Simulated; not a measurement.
# CaO (Fm-3m): Al_Ca, q = −1, part 2 of 2

Wanted: the geometry of Al_Ca at charge −1 in CaO (Fm-3m), and the states that it brings. We take a cell of 54 host atoms with 1 Ca taken out and 1 Al put in.

Plane-wave PAW DFT, r2SCAN; relaxation and single points of a defect supercell at fixed charge in a uniform background.

So far: Starting point; Relaxing the atoms, r2SCAN.

**3. Levels and charges at this geometry**

Level of this step: plane-wave PAW DFT, r2SCAN; single point of a charged defect supercell on the structure relaxed with r2SCAN; PAW set soft_1.

Defect states can disperse in a cell of this size, so the energy is taken again at a 2×2×2 shifted mesh, on the relaxed structure. This run also reports how far each state near the gap is spread.

The sampling is now a 2×2×2 shifted mesh.

The input, qm1.point/input.yaml:

```yaml
crystal:
  checkpoint: "../qm1.relax.run"
  host: checkpoint
total_charge: -1
basis:
  ecutwfc: 500
  xc_grid: 2
hamiltonian:
  xc: r2scan
  pseudopotentials: { kind: paw, paw: { folder: soft_1 } }
kpoints:
  mp_grid: { grid: [2, 2, 2], shift: [0.5, 0.5, 0.5] }
scf:
  occupations: { method: fermi_dirac, width: 0.01 }
  max_iter: 80
output:
  forces: true
  eigenvalues: true
  charged_corrections:
    epsilon: 3.85
    static_epsilon: 16.67
    defect_position: [0.666667, 0.666667, 0.333333]
  eigenstates: { localisation: true }
  populations: true
  band_densities: [{ bands: [v1, v1] }, { bands: [c1, c1] }]
  write_density: true
  write_potential: true
  volumetric_format: npy
checkpoint:
  read: "../qm1.relax.run"
  write: "../qm1.point.run"
  compress: false
  write_wavefunctions: false
  write_every: 100000
```

On the command line:

```console
$ dft run input.yaml --threads 4 --pin off --max-ram 7536MiB --backend cpu --events-out ev --progress --plain --runs-dir out
```

Numbers of over 12 decimals in the logs are rounded to 6 here.

What it wrote:

```text
[...]
crystal.checkpoint: the structure is that of <dir>, a `relax` run, at its step 10: its result, under r2scan at a charge of -1 e; 54 atoms read, 0 with a starting moment; crystal.structure_sha256 for this input is
[...]
Crystal: 54 atoms, lattice volume = 744.345 Å³
Basis set: ecut = 500 eV, 18883 PW (Γ), exchange–correlation on 150×150×150 points (8 copies of the dense FFT grid, shifted against one another)
Bands: 267, of which v1, the nominal top of the filled ones, is band 213 counted from 1 (212 counted from 0)
Symmetry: 1 space group operations
[...]
k-points: 4 of 8 (time reversal used)
[...]
Stability of the state it starts from, as read at its close in the unpolarized treatment: not read negative (Ritz values of 1 − χ₀K, real part plus size of imaginary part, from 1.1 to 2.0, by its mixing steps under no symmetry)
[...]
SCF iter   7: F=-63343.876571 eV  HF=-63343.876571 eV  |F-HF|=1.89e-10  |Δ(HF+E_count)|=   2.62e-8  Δρ=1.20e-6  dr2=9.78e-9  dr2_τ=5.23e-10  ethr=2.35e-11  ⟨swp⟩=21.2  Hψ=7917  notcnv=0
SCF 1 converged in 7 iterations: F = -63343.876571 eV  dr2 = 9.78e-9
[...]
SCF converged after 7 iterations
Free energy (F): -63343.876571 eV
[...]
Internal energy: -63343.876571 eV  (E = F + TS)
E sigma→0 (E₀):  -63343.876571 eV
Fermi energy:    11.469078 eV
[...]
--- Forces (eV/Å), atoms counted from 1 ---
  atom   1  Ca    -0.01261022    -0.01197645    -0.03307797
  atom   2  O     -0.00919435    -0.01018405    -0.00371562
  [... 12 atoms left out ...]
  atom  15  Ca    -0.00189655    -0.01589830    -0.01951065
  [... 12 atoms left out ...]
  atom  28  O     -0.01654502    -0.01659768    -0.08118491
  [... 3 atoms left out ...]
  atom  32  O     -0.01653717    -0.08228138    -0.01752900
  [... 1 atom left out ...]
  atom  34  O      0.08960353     0.00350594     0.00641144
  [... 4 atoms left out ...]
  atom  39  Ca    -0.01638344    -0.00304310    -0.01833306
  [... 4 atoms left out ...]
  atom  44  O     -0.08342611    -0.01585416    -0.01886484
  [... 1 atom left out ...]
  atom  46  O      0.00303988     0.08853328     0.00444444
  [... 3 atoms left out ...]
  atom  50  O      0.00680790     0.00530829     0.08991878
  atom  51  Al     0.05230819     0.05103143     0.05533890
  [... 1 atom left out ...]
  atom  53  Ca    -0.01903684    -0.01662105    -0.00179811
  [... 1 atom left out ...]
  max |Σ_I F_I| component: 1.10e-2 eV/Å
--- Charged-cell corrections in eV (Makov–Payne, q = -1.000 e, ε = 3.850 of the electrons, 16.670 with the ions) ---
[...]
E_corr1          = +0.595995  (monopole, q²α_M/2εL)
  F Makov-Payne    = n/a  (the rows are of the electrons' constant alone; dft place-levels tells what screens the charge)
[...]
--- Band table (eV) ---
[...]
[... further k-points left out ...]
--- Löwdin populations: 54 sites ---
  site symbol       q [e]
     0     Ca      8.3315
     1      O      7.3691
  [... 12 atoms left out ...]
    14     Ca      8.3487
  [... 12 atoms left out ...]
    27      O      7.1957
  [... 3 atoms left out ...]
    31      O      7.1958
  [... 1 atom left out ...]
    33      O      7.3513
  [... 4 atoms left out ...]
    38     Ca      8.3488
  [... 4 atoms left out ...]
    43      O      7.1957
  [... 1 atom left out ...]
    45      O      7.3512
  [... 3 atoms left out ...]
    49      O      7.3513
    50     Al      2.8693
  [... 1 atom left out ...]
    52     Ca      8.3487
  [... 1 atom left out ...]
  spilling = 0.018509 (of n_electrons = 426.000000)
--- Band densities, each state counted as filled ---
  window                                       electrons  max residual (eV)  cut levels
  bands: [v1, v1]                               2.000000             2.9e-9           0
  bands: [c1, c1]                               2.000000             6.7e-5           0
```

It took 1.8 min on 4 threads of Arm Neoverse V1, shared host; peak memory 4.7 GiB; 6.5 min of CPU time.

In the SCF lines HF is the Harris–Foulkes energy and dr2 the Hartree energy of the density residual, in eV; the loop may stop once dr2 is under the threshold and the program's other checks hold. Hψ counts applications of the Hamiltonian.

Under r2SCAN at a 2×2×2 shifted mesh the largest force component on this structure is 0.09 eV/Å.

States next to the filling edge at the first k-point, on the run's own zero (eigenstates.tsv). The participation number counts the atoms that a state is spread over, of 54; bands count from 0.

```
spin  band  energy (eV)  occupation  participation  largest share on  share
both   207        7.038        2.00           18.6               O50   0.14
both   208        7.038        2.00           18.8               O46   0.12
both   209        7.046        2.00           11.0               O46   0.15
both   210        7.296        2.00            8.0               O50   0.30
both   211        7.296        2.00            8.0               O46   0.24
both   212       11.076        2.00            5.4              Al51   0.39
both   213       12.001        0.00           43.7               Ca5   0.04
both   214       12.037        0.00           43.4              Ca25   0.03
both   215       12.037        0.00           43.4              Ca25   0.03
both   216       12.489        0.00           42.0               Ca7   0.05
both   217       12.515        0.00           40.2              Ca19   0.06
```

Under r2SCAN at the first k-point of a 2×2×2 shifted mesh, the highest filled state is spread over 5 of 54 atoms, and the lowest empty one, 0.92 eV above it, is spread over 44 of 54 atoms.

Löwdin populations of the atoms near the centre, and their excess over far atoms of the same element, which can also hold differences between inequivalent host sites (the log counts sites from 0):

```
atom  distance from the centre (Å)  electrons  excess
Al51                          0.45      2.869       -
 O32                          2.24      7.196  -0.174
 O44                          2.25      7.196  -0.174
 O28                          2.26      7.196  -0.174
 O50                          2.75      7.351  -0.019
 O34                          2.76      7.351  -0.019
 O46                          2.77      7.351  -0.019
Ca39                          3.21      8.349   0.012
```

Smooth density of the highest filled band in the ac plane at fractional y = 0.667, through the centre, with atoms of Ca and Al within 0.45 Å of it.

Ten steps, logarithmic in the rise over the least value, from '_' (0.00 Å⁻³) to '@' (0.21 Å⁻³), each cell a mean:
```
________________________________________..________________
__________________________________________________________
__________________________________________________________
__________________________________________________________
__________________________________________________________
__________________________________......__________________
____________________________________::--..________________
__________________________________..::::..________________
____________________________________..::::..______________
__________________________......::::........______________
__________________________..::----====----..______________
________________________..::--++++****++==--::..__________
__________________________::==++########**++==::..________
__________________________..--**##%%@@@@%%##**==--..______
__..________________________::++**%%@@@@@@%%##**==--......
::::..____________..::::____..--==**##%%@@@@%%##++==::..::
::::::..____________..::________::==++**%%@@@@##**==--....
..________________________________::--++##%%%%##**==--..__
____________________________________..--++####**++==::..__
______________________________________..--==++++==--::..__
__________________________________________..::::--::....__
________________________________________________....______
____________________________________..::..________________
____________________________________..::..________________
```
Columns run along a (10.2 Å), rows up along c (10.2 Å). Atoms in or near the plane, at fractional coordinates: Ca at (0.00, 0.00), Ca at (0.98, 0.33), Ca at (0.00, 0.67), Ca at (0.33, 0.00), Ca at (0.33, 0.33), Ca at (0.34, 0.66), Ca at (0.67, 0.99), Al at (0.65, 0.32), Ca at (0.67, 0.65).

Smooth density of the lowest empty band in the ac plane at fractional y = 0.667, through the centre, with atoms of Ca and Al within 0.45 Å of it.

Ten steps, logarithmic in the rise over the least value, from '_' (0.02 × 1e-2 Å⁻³) to '@' (1.15 × 1e-2 Å⁻³), each cell a mean:
```
@@@@@@%%######%%@@@@@@@@@@########%%@@@@@@@@%%******##%%@@
@@@@%%##########%%@@@@@@%%############%%@@@@##**********%%
######******##########%%##########******##%%##************
**####**++****######**********####********######**********
######********######************####**++****##############
%%######******##%%@@##****++++**##%%%%********######%%%%%%
@@@@##########%%@@@@@@##********##@@@@%%%%##****####@@@@@@
@@@@@@##****##%%@@@@@@@@%%##****##@@@@@@@@@@##****##%%@@@@
@@@@@@%%******##%%@@@@@@@@%%######%%@@@@@@@@%%******##%%@@
@@@@@@%%##******##%%@@%%%%############%%@@@@##********##%%
##%%%%##**********######****************%%@@%%****++****##
**######******************++++==++++++++**##%%##****++****
****########******####****++============++##########******
####****######%%%%%%####**++++====--======++**##%%%%%%##%%
@@%%******##%%@@@@@@@@%%**++++====----======++**##%%@@@@@@
@@%%##**++**##%%@@@@@@%%**++====--::..--======++++**%%%%@@
@@@@%%##******##%%@@@@@@%%**++====::____--==--====++**%%@@
%%@@@@####****##%%@@@@@@%%##**++++==::..::----====++**##%%
##########################******++++==--==========++**####
************########**************++++============++**####
****++++****##########****************++++++++++++++**####
%%**********##%%%%%%%%##********##%%%%##************##%%@@
@@%%##******##@@@@@@@@%%##******##@@@@@@%%####****##%%%%@@
@@@@%%##****##@@@@@@@@@@%%##**####@@@@@@@@@@####**##%%@@@@
```
Columns run along a (10.2 Å), rows up along c (10.2 Å). Atoms in or near the plane, at fractional coordinates: Ca at (0.00, 0.00), Ca at (0.98, 0.33), Ca at (0.00, 0.67), Ca at (0.33, 0.00), Ca at (0.33, 0.33), Ca at (0.34, 0.66), Ca at (0.67, 0.99), Al at (0.65, 0.32), Ca at (0.67, 0.65).

Valence density in the ac plane at fractional y = 0.667, through the centre, with atoms of Ca and Al within 0.45 Å of it. It is the smooth field of the valence electrons, not physical close to the nuclei.

Ten even steps from '_' (0.1 e/Å³) to '@' (6.4 e/Å³), each cell a mean:
```
%%**::__________::##%%**..________..++%%%%==__________..==
::::..____________..----..__________..--==::______________
__________________________________________________________
__________________________________________________________
__________________________________________________________
________________....__________________________________....
==..__________..==++--..__________::==--..__________..==**
@@++..________..++@@@@==__________--##%%++..________..==@@
%%##--__________::**%%**::________..**@@%%--__________..++
----::____________..----..__________..==++--..__________..
________________________________________....______________
__________________________________________________________
__________________________________________________________
________________..____________________________________....
--____________::++++::______________________________::++++
%%--__________::##@@##--____________________________::**@@
%%++..__________--##%%++..____________________________--##
----..____________::----..______________________________..
__________________________________________________________
__________________________________________________________
__________________________________________________________
________________....________________..________________....
++..__________::++++--____________--++==..__________..==**
@@++..________..**@@%%==__________--%%@@**..__________==@@
```
Columns run along a (10.2 Å), rows up along c (10.2 Å). Atoms in or near the plane, at fractional coordinates: Ca at (0.00, 0.00), Ca at (0.98, 0.33), Ca at (0.00, 0.67), Ca at (0.33, 0.00), Ca at (0.33, 0.33), Ca at (0.34, 0.66), Ca at (0.67, 0.99), Al at (0.65, 0.32), Ca at (0.67, 0.65).

From the caveats of place-levels on the r2SCAN run of this state at a 2×2×2 shifted mesh, each cut to its opening words:

- charge −1: its alignment with the host at atomic sites is doubtful: the cell is too small to show whether the defect's potential has decayed: take a larger one
- charge −1: the far atoms show a dipole or second moment of the defect's charge, for which the correction takes or leaves out 0.374 eV: further moments aren't read, and [...]

**4. Summary of results**

| Quantity | Value |
| --- | --- |
| charge | −1 |
| total moment | none, the run has no spin polarisation |
| energy gained in the first finished relaxation of this state as set up | 1.66 eV, from the randomly displaced start |
| largest displacement from the ideal sites | 0.45 Å |
| neighbours of Al51 | O 2.00, O 2.00, O 2.00, O 3.03, O 3.03, O 3.03 Å |
| move of Al51 off its site | 0.45 Å |
| highest filled state at the first k-point | spread over 5 of 54 atoms |
| lowest empty state at the first k-point | 0.92 eV above it, spread over 44 of 54 atoms |

What this shows: At charge −1 the cell relaxes by 1.66 eV from its start (a figure that depends in part on that start) in its first finished relaxation; after the last one (r2SCAN) atoms stand up to 0.45 Å from the ideal sites; at the first k-point the highest filled state is spread over 5 of 54 atoms and the lowest empty one lies 0.92 eV above it. place-levels (r2SCAN) holds charge −1 at 0 μB (lowest) and 2 μB (0.07 eV over the lowest), and puts (0/−1) at 4.58 eV above the valence top, with a gap of 4.20 eV. The energy fell by 1.661 eV from the randomly displaced start; against the sites as typed, Al51 ends farthest off, by 0.45 Å, once the mean shift is taken out. Against a neutral run at the same places, place-levels reads the difference in charge as narrow (1.06 Å where it is widest against the cell, wide from 1.44 Å); the carrier so read can be that of either run. What this leaves open: r2SCAN makes the gap too small and tends to spread out bound carriers.

[Logs are printed without paths, hosts, clocks, repeated set-up lines and the standing remarks that a program may print on its own settings, such as how far it seeks lower states.]

[Hosts, paths, dates, database ids (printed as entryN), source tags and the programs' standing remarks are cut or masked in the printed files.]

[A defect's name tells the site on which it was built; relaxed atoms can leave that site.]

[For some hosts the program warned that the k-mesh of the response run may be too coarse for force constants and the static dielectric constant; such warnings are not shown here.]
